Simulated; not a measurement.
# O_i (4-fold void) in LiTaO3 (R3c), charge 0, part 2 of 2

Wanted: the geometry of O_i (4-fold void) at charge 0 in LiTaO3 (R3c), and the states that it brings. We take a cell of 80 host atoms with 1 O put in.

Plane-wave PAW DFT, PBEsol; relaxation and single points of a defect supercell.

So far: Starting point; Relaxation, PBEsol.

### Step 2. Relaxation, PBEsol (continued)

Level of this step: plane-wave PAW DFT, PBEsol; relaxation of all atoms of a defect supercell.

The steps of the relaxation:

| step | energy less that of the first step (eV) | largest force component (eV/Å) |
| --- | --- | --- |
| 1 | 0.0000 | 4.4547 |
| 2 | -3.0355 | 2.0705 |
| 3 | -3.6378 | 1.2566 |
| 4 | -4.0005 | 1.0718 |
| 5 | -4.3330 | 1.7352 |
| 6 | -4.6984 | 0.9717 |
| 7 | -4.9716 | 0.8046 |
| 8 | -5.1129 | 0.6784 |
| 9 | -5.0298 | 1.5509 |
| 10 | -5.1879 | 0.2396 |
| 11 | -5.2054 | 0.2485 |
| 12 | -5.2213 | 0.1292 |
| 13 | -5.2323 | 0.1644 |
| 14 | -5.2406 | 0.2261 |
| 15 | -5.2466 | 0.2259 |
| 16 | -5.2497 | 0.1637 |
| 17 | -5.2514 | 0.0751 |
| 18 | -5.2404 | 0.2748 |
| 19 | -5.2519 | 0.0260 |
| 20 | -5.2521 | 0.0112 |

Relaxation steps 9, 18 were tried and not accepted.

The atoms that moved most (Å, from the sites as typed, ahead of the random displacement, the mean shift of all atoms taken out):

| atom | dx | dy | dz | length |
| --- | --- | --- | --- | --- |
| O81 | 0.483 | -0.857 | -0.567 | 1.136 |
| O10 | -0.385 | -0.452 | -0.485 | 0.767 |
| O8 | -0.071 | 0.105 | -0.168 | 0.210 |
| Li11 | -0.129 | -0.140 | 0.061 | 0.200 |
| Ta23 | 0.117 | -0.003 | 0.127 | 0.173 |
| O5 | -0.056 | 0.131 | -0.068 | 0.158 |
| O48 | 0.092 | 0.013 | 0.113 | 0.146 |
| O76 | 0.105 | 0.069 | 0.055 | 0.137 |

The largest force component ends at 0.0112 eV/Å, within the tolerance of 0.02 eV/Å. The energy fell by 5.25 eV, counted from the randomly displaced start.

Neighbours of O81 at the end:

| atom | distance (Å) |
| --- | --- |
| O10 | 1.460 |
| Ta4 | 2.042 |
| Ta23 | 2.090 |
| O48 | 2.311 |
| Li11 | 2.539 |
| O5 | 2.568 |
| Li2 | 2.610 |
| O69 | 2.685 |
| O16 | 2.711 |

Among the atoms that came to bonding distance: O10–O81 1.46 Å (from 1.87).

### Step 3. Levels and charges at this geometry

Defect states can disperse in a cell of this size, so the energy is taken again at a 2×2×2 shifted mesh, on the relaxed structure. This run also reports how far each state near the gap is spread.

The sampling is now a 2×2×2 shifted mesh.

q0.point/input.yaml reads:

```yaml
crystal:
  checkpoint: "../q0.relax.run"
  host: checkpoint
basis:
  ecutwfc: 420
  xc_grid: 2
hamiltonian:
  xc: pbesol
kpoints:
  mp_grid: { grid: [2, 2, 2], shift: [0.5, 0.5, 0.5] }
scf:
  occupations: { method: fermi_dirac, width: 0.01 }
  max_iter: 60
output:
  forces: true
  eigenvalues: true
  charged_corrections:
    epsilon: [5.06, 5.06, 5.17]
    static_epsilon: [42.66, 42.66, 37.55]
    defect_position: [0.37181, 0.285581, 0.319469]
  eigenstates: { localisation: true }
  populations: true
  band_densities: [{ bands: [v1, v1] }, { bands: [c1, c1] }]
  write_density: true
  write_potential: true
  volumetric_format: npy
checkpoint:
  read: "../q0.relax.run"
  write: "../q0.point.run"
  compress: false
  write_wavefunctions: false
  write_every: 100000
```

The run is started by

```
$ dft run input.yaml --threads 4 --pin off --max-ram 14131MiB --backend cpu --events-out ev --progress --plain --runs-dir out
```

Numbers of over 12 decimals in the logs are rounded to 6 here.

The program printed:

```text
[...]
crystal.checkpoint: the structure is that of <dir>, a `relax` run, at its step 20: its result, under pbesol at a charge of 0 e; 81 atoms read, 0 with a starting moment; crystal.structure_sha256 for this input is
[...]
Crystal: 81 atoms, lattice volume = 840.170 Å³
Basis set: ecut = 420 eV, 16399 PW (Γ), exchange–correlation on 150×150×150 points (8 copies of the dense FFT grid, shifted against one another)
Bands: 356, of which v1, the nominal top of the filled ones, is band 275 counted from 1 (274 counted from 0)
Symmetry: 1 space group operations
[...]
k-points: 4 of 8 (time reversal used)
[...]
Stability of the state it starts from, as read at its close in the unpolarized treatment: not read negative (Ritz values of 1 − χ₀K, real part plus size of imaginary part, from 1.1 to 2.0, by its mixing steps under no symmetry)
[...]
iter 1 solved again at ethr=4.08e-7 eV; its pass at ethr=3.10e-3 eV (dr2=2.25e-3 eV) is discarded
[...]
SCF iter   7: F=-187727.380355 eV  HF=-187727.380355 eV  |F-HF|=1.60e-8  |Δ(HF+E_count)|=   2.97e-8  Δρ=2.21e-6  dr2=3.64e-8  ethr=1.82e-11  ⟨swp⟩=10.5  Hψ=8567  notcnv=0
SCF 1 converged in 7 iterations: F = -187727.380355 eV  dr2 = 3.64e-8
[...]
SCF converged after 7 iterations
Free energy (F): -187727.380355 eV
[...]
Internal energy: -187727.380355 eV  (E = F + TS)
E sigma→0 (E₀):  -187727.380355 eV
Fermi energy:    10.035563 eV
[...]
--- Forces (eV/Å), atoms counted from 1 ---
  atom   1  Li     0.00078175    -0.00007641     0.00989970
  atom   2  Li    -0.00038557     0.00070959     0.00816128
  [... 1 atom left out ...]
  atom   4  Ta     0.03035357    -0.02704584    -0.07046884
  atom   5  O     -0.01800285     0.00414192     0.01600672
  [... 3 atoms left out ...]
  atom   9  O     -0.00279633     0.00527677     0.03552333
  atom  10  O      0.00205544     0.00156027    -0.00836841
  [... 5 atoms left out ...]
  atom  16  O     -0.00405360     0.00870895     0.03014661
  [... 10 atoms left out ...]
  atom  27  O      0.00243420     0.00410226     0.03133270
  [... 13 atoms left out ...]
  atom  41  Li     0.00182554     0.00192752     0.00814186
  [... 6 atoms left out ...]
  atom  48  O      0.00740813    -0.00609037     0.03820688
  [... 32 atoms left out ...]
  atom  81  O      0.01187779    -0.01342605     0.01826075
  max |Σ_I F_I| component: 1.21e-4 eV/Å
--- Band table (eV) ---
[...]
[... further k-points left out ...]
--- Löwdin populations: 81 sites ---
  site symbol       q [e]
     0     Li      2.2818
     1     Li      2.2808
  [... 1 atom left out ...]
     3     Ta     11.3462
     4      O      6.7609
  [... 3 atoms left out ...]
     8      O      6.7304
     9      O      6.4044
  [... 5 atoms left out ...]
    15      O      6.7255
  [... 10 atoms left out ...]
    26      O      6.7360
  [... 13 atoms left out ...]
    40     Li      2.2784
  [... 6 atoms left out ...]
    47      O      6.7158
  [... 32 atoms left out ...]
    80      O      6.3377
  spilling = 0.005305 (of n_electrons = 550.000000)
--- Band densities, each state counted as filled ---
  window                                       electrons  max residual (eV)  cut levels
  bands: [v1, v1]                               2.000000             3.4e-9           0
  bands: [c1, c1]                               2.000000             4.6e-5           0
```

The job ended after 2 min (4 threads of Arm Neoverse V1, shared host; peak memory 5.3 GiB; 8 min of CPU time).

Under PBEsol at a 2×2×2 shifted mesh the largest force component on this structure is 0.12 eV/Å, so it isn't at rest in these settings.

States next to the filling edge at the first k-point, on the run's own zero (eigenstates.tsv). The participation number counts the atoms that a state is spread over, of 81; bands count from 0.

| spin | band | energy (eV) | occupation | participation | largest share on | share |
| --- | --- | --- | --- | --- | --- | --- |
| both | 269 | 7.608 | 2.00 | 39.4 | O26 | 0.05 |
| both | 270 | 7.638 | 2.00 | 35.0 | O5 | 0.05 |
| both | 271 | 7.735 | 2.00 | 44.5 | O48 | 0.04 |
| both | 272 | 7.742 | 2.00 | 44.0 | O75 | 0.05 |
| both | 273 | 7.889 | 2.00 | 10.6 | O5 | 0.20 |
| both | 274 | 8.345 | 2.00 | 4.1 | O10 | 0.36 |
| both | 275 | 11.720 | 0.00 | 22.8 | Ta4 | 0.08 |
| both | 276 | 11.771 | 0.00 | 29.0 | Ta33 | 0.07 |
| both | 277 | 11.789 | 0.00 | 29.4 | Ta64 | 0.06 |
| both | 278 | 11.835 | 0.00 | 25.3 | Ta73 | 0.07 |
| both | 279 | 11.876 | 0.00 | 32.0 | Ta34 | 0.07 |

Under PBEsol at the first k-point of a 2×2×2 shifted mesh, the highest filled state is spread over 4 of 81 atoms, and the lowest empty one, 3.38 eV above it, is spread over 23 of 81 atoms.

Löwdin populations of the atoms near the centre, and their excess over far atoms of the same element, which can also hold differences between inequivalent host sites (the log counts sites from 0):

| atom | distance from the centre (Å) | electrons | excess |
| --- | --- | --- | --- |
| O81 | 1.13 | 6.338 | -0.397 |
| Li2 | 1.81 | 2.281 | -0.001 |
| O5 | 2.01 | 6.761 | 0.027 |
| O48 | 2.03 | 6.716 | -0.019 |
| Ta4 | 2.20 | 11.346 | 0.012 |
| O10 | 2.44 | 6.404 | -0.330 |
| O27 | 2.45 | 6.736 | 0.002 |
| O9 | 2.45 | 6.730 | -0.004 |

Smooth density of the highest filled band in the bc plane at fractional x = 0.372, through the centre, with atoms of Li and O within 0.45 Å of it.

Values in units of 1e-1 Å⁻³, 13 rows by 16 columns, each cell a mean:
```
0.0 0.0 0.0 0.0 0.0 0.0 0.0 0.0 0.0 0.0 0.0 0.0 0.0 0.0 0.0 0.0
0.0 0.0 0.0 0.0 0.0 0.0 0.0 0.0 0.0 0.0 0.0 0.0 0.0 0.0 0.0 0.0
0.0 0.0 0.0 0.0 0.0 0.0 0.0 0.0 0.0 0.0 0.0 0.0 0.0 0.0 0.0 0.0
0.1 0.1 0.0 0.0 0.0 0.0 0.0 0.0 0.0 0.0 0.0 0.0 0.0 0.0 0.0 0.0
0.1 0.1 0.0 0.0 0.0 0.0 0.0 0.0 0.0 0.0 0.0 0.0 0.0 0.0 0.0 0.0
0.0 0.0 0.0 0.0 0.0 0.0 0.0 0.0 0.0 0.0 0.0 0.0 0.0 0.0 0.0 0.0
0.0 0.1 0.1 0.1 0.0 0.0 0.0 0.0 0.0 0.0 0.0 0.0 0.0 0.0 0.0 0.0
0.1 1.2 4.5 1.4 0.1 0.0 0.0 0.0 0.0 0.0 0.0 0.0 0.0 0.0 0.0 0.1
0.0 0.2 3.5 0.8 0.2 0.0 0.0 0.0 0.0 0.0 0.0 0.0 0.0 0.0 0.0 0.0
0.1 0.0 0.1 0.1 0.0 0.0 0.0 0.0 0.0 0.0 0.0 0.0 0.0 0.0 0.0 0.0
0.1 0.1 0.0 0.0 0.0 0.0 0.0 0.0 0.0 0.0 0.0 0.0 0.0 0.0 0.0 0.0
0.0 0.1 0.0 0.0 0.0 0.0 0.1 0.0 0.0 0.0 0.0 0.0 0.0 0.0 0.0 0.0
0.0 0.0 0.0 0.0 0.0 0.0 0.0 0.0 0.0 0.0 0.0 0.0 0.0 0.0 0.0 0.0
```
Columns run along b (10.9 Å), rows up along c (10.9 Å). Atoms in or near the plane, at fractional coordinates: Li at (0.39, 0.39), O at (0.06, 0.18), Li at (0.39, 0.89), O at (0.06, 0.68), Li at (0.89, 0.39), O at (0.56, 0.18), Li at (0.89, 0.89), O at (0.56, 0.68), O at (0.17, 0.39).

Smooth density of the lowest empty band in the bc plane at fractional x = 0.372, through the centre, with atoms of Li and O within 0.45 Å of it.

Ten steps, logarithmic in the rise over the least value, from '0' (0.00 × 1e-2 Å⁻³) to '9' (2.35 × 1e-2 Å⁻³), each cell a mean:
```
3335553100000001213443100000012
3455432100000000124543210000001
1245321100000000013543110000000
1123321000000000000121110000011
2346775321000000002344321100112
4446898642100012123567653100123
6655689853111114545578864300113
5777677644212323667678864431233
4466567753333454345556763553455
7544235653233466632223443343467
8765422343112356653210122121257
7765542122100234443321000100135
5654553101100122123322100000023
2444454200000011124431100000001
1124665200000000012321000000000
2344454210000000000110000000001
3567763111000000012333211000012
4568998412110001122455532100012
5677899732210012333456543100013
4676678742100112455446532211222
5566444421222343223334532222356
8875223332223456521111332112367
8998521222111356653320011100246
5788742011100134543432000000124
```
Columns run along b (10.9 Å), rows up along c (10.9 Å). Atoms in or near the plane, at fractional coordinates: Li at (0.39, 0.39), O at (0.06, 0.18), Li at (0.39, 0.89), O at (0.06, 0.68), Li at (0.89, 0.39), O at (0.56, 0.18), Li at (0.89, 0.89), O at (0.56, 0.68), O at (0.17, 0.39).

Valence density in the bc plane at fractional x = 0.372, through the centre, with atoms of Li and O within 0.45 Å of it. It is the smooth field of the valence electrons, not physical close to the nuclei.

Values in e/Å³, 13 rows by 16 columns, each cell a mean:
```
0.7 1.5 0.4 0.1 0.0 0.3 1.0 0.1 0.6 1.4 0.5 0.1 0.0 0.4 1.1 0.1
0.3 1.3 1.0 0.2 0.0 0.2 2.8 0.7 0.2 1.4 1.2 0.2 0.0 0.2 2.8 0.6
0.3 0.2 0.3 0.2 0.1 0.0 0.1 0.2 0.3 0.2 0.4 0.2 0.1 0.0 0.1 0.2
3.5 2.2 0.4 0.5 0.5 0.3 0.1 0.5 3.1 2.1 0.3 0.4 0.5 0.3 0.1 0.5
2.1 3.9 0.8 0.3 1.1 2.0 0.5 0.2 2.1 4.1 0.9 0.3 1.0 2.2 0.7 0.2
0.2 0.4 0.3 0.1 0.2 0.8 0.6 0.2 0.3 0.5 0.3 0.1 0.2 0.9 0.8 0.2
0.2 0.5 0.5 0.1 0.1 0.1 0.1 0.2 0.6 0.7 0.2 0.1 0.1 0.1 0.2 0.1
0.1 1.1 4.3 1.5 0.1 0.8 3.3 0.2 0.6 2.1 0.8 0.1 0.0 0.7 3.6 0.3
0.1 0.2 2.0 2.1 0.3 0.1 0.8 0.3 0.1 0.5 0.6 0.2 0.0 0.0 0.9 0.4
1.3 0.6 0.2 0.3 0.2 0.1 0.1 0.5 1.2 0.5 0.3 0.3 0.2 0.1 0.1 0.4
3.8 4.4 0.6 0.4 0.8 0.8 0.2 0.5 4.1 4.0 0.6 0.5 1.0 1.0 0.2 0.4
0.6 1.7 0.6 0.2 0.6 2.1 0.9 0.2 0.7 1.8 0.6 0.2 0.6 1.7 0.7 0.2
0.4 0.4 0.2 0.1 0.1 0.3 0.4 0.2 0.3 0.3 0.2 0.1 0.1 0.2 0.3 0.2
```
Columns run along b (10.9 Å), rows up along c (10.9 Å). Atoms in or near the plane, at fractional coordinates: Li at (0.39, 0.39), O at (0.06, 0.18), Li at (0.39, 0.89), O at (0.06, 0.68), Li at (0.89, 0.39), O at (0.56, 0.18), Li at (0.89, 0.89), O at (0.56, 0.68), O at (0.17, 0.39).

From the caveats of place-levels on the PBEsol run of this state at a 2×2×2 shifted mesh, each cut to its opening words:

- charge 0: its displacements don't fall off away from the defect: farther atoms stand 0.032 Å off the host's places

### Step 4. Summary of results

- charge: 0
- total moment: none, the run has no spin polarisation
- energy gained in the first finished relaxation of this state as set up: 5.25 eV, from the start as set up
- largest displacement from the places given at the start: 1.14 Å
- neighbours of O81: O 1.46, Ta 2.04, Ta 2.09, O 2.31, Li 2.54, O 2.57, Li 2.61 Å
- highest filled state at the first k-point: spread over 4 of 81 atoms
- lowest empty state at the first k-point: 3.38 eV above it, spread over 23 of 81 atoms

At charge 0 the cell relaxes by 5.25 eV from its start (a figure that depends in part on that start) in its first finished relaxation; after the last one (PBEsol) atoms stand up to 1.14 Å from the places given at the start; at the first k-point the highest filled state is spread over 4 of 81 atoms and the lowest empty one lies 3.38 eV above it. place-levels (PBEsol) holds charge 0 at 0 μB (lowest) and 2 μB (1.60 eV over the lowest), and puts (+1/0) at 0.65 eV and (0/−1) at 2.19 eV (no change of the lowest state) above the valence top, with a gap of 3.85 eV. The energy fell by 5.252 eV from the randomly displaced start; against the sites as typed, O81 ends farthest off, by 1.14 Å, once the mean shift is taken out. O81 ends 1.13 Å from where it was put, so the defect's name tells the start alone. Keep in mind: PBEsol makes the gap too small and tends to spread out bound carriers; spin–orbit coupling, which can matter with heavy atoms, is left out; force components of up to 0.12 eV/Å remain in a run at the final settings.

[Logs are printed without paths, hosts, clocks, repeated set-up lines and the standing remarks that a program may print on its own settings, such as how far it seeks lower states.]

[Hosts, paths, dates, database ids (printed as entryN), source tags and the programs' standing remarks are cut or masked in the printed files.]

[A defect's name tells the site on which it was built; relaxed atoms can leave that site.]

[For some hosts the program warned that the k-mesh of the response run may be too coarse for force constants and the static dielectric constant; such warnings are not shown here.]
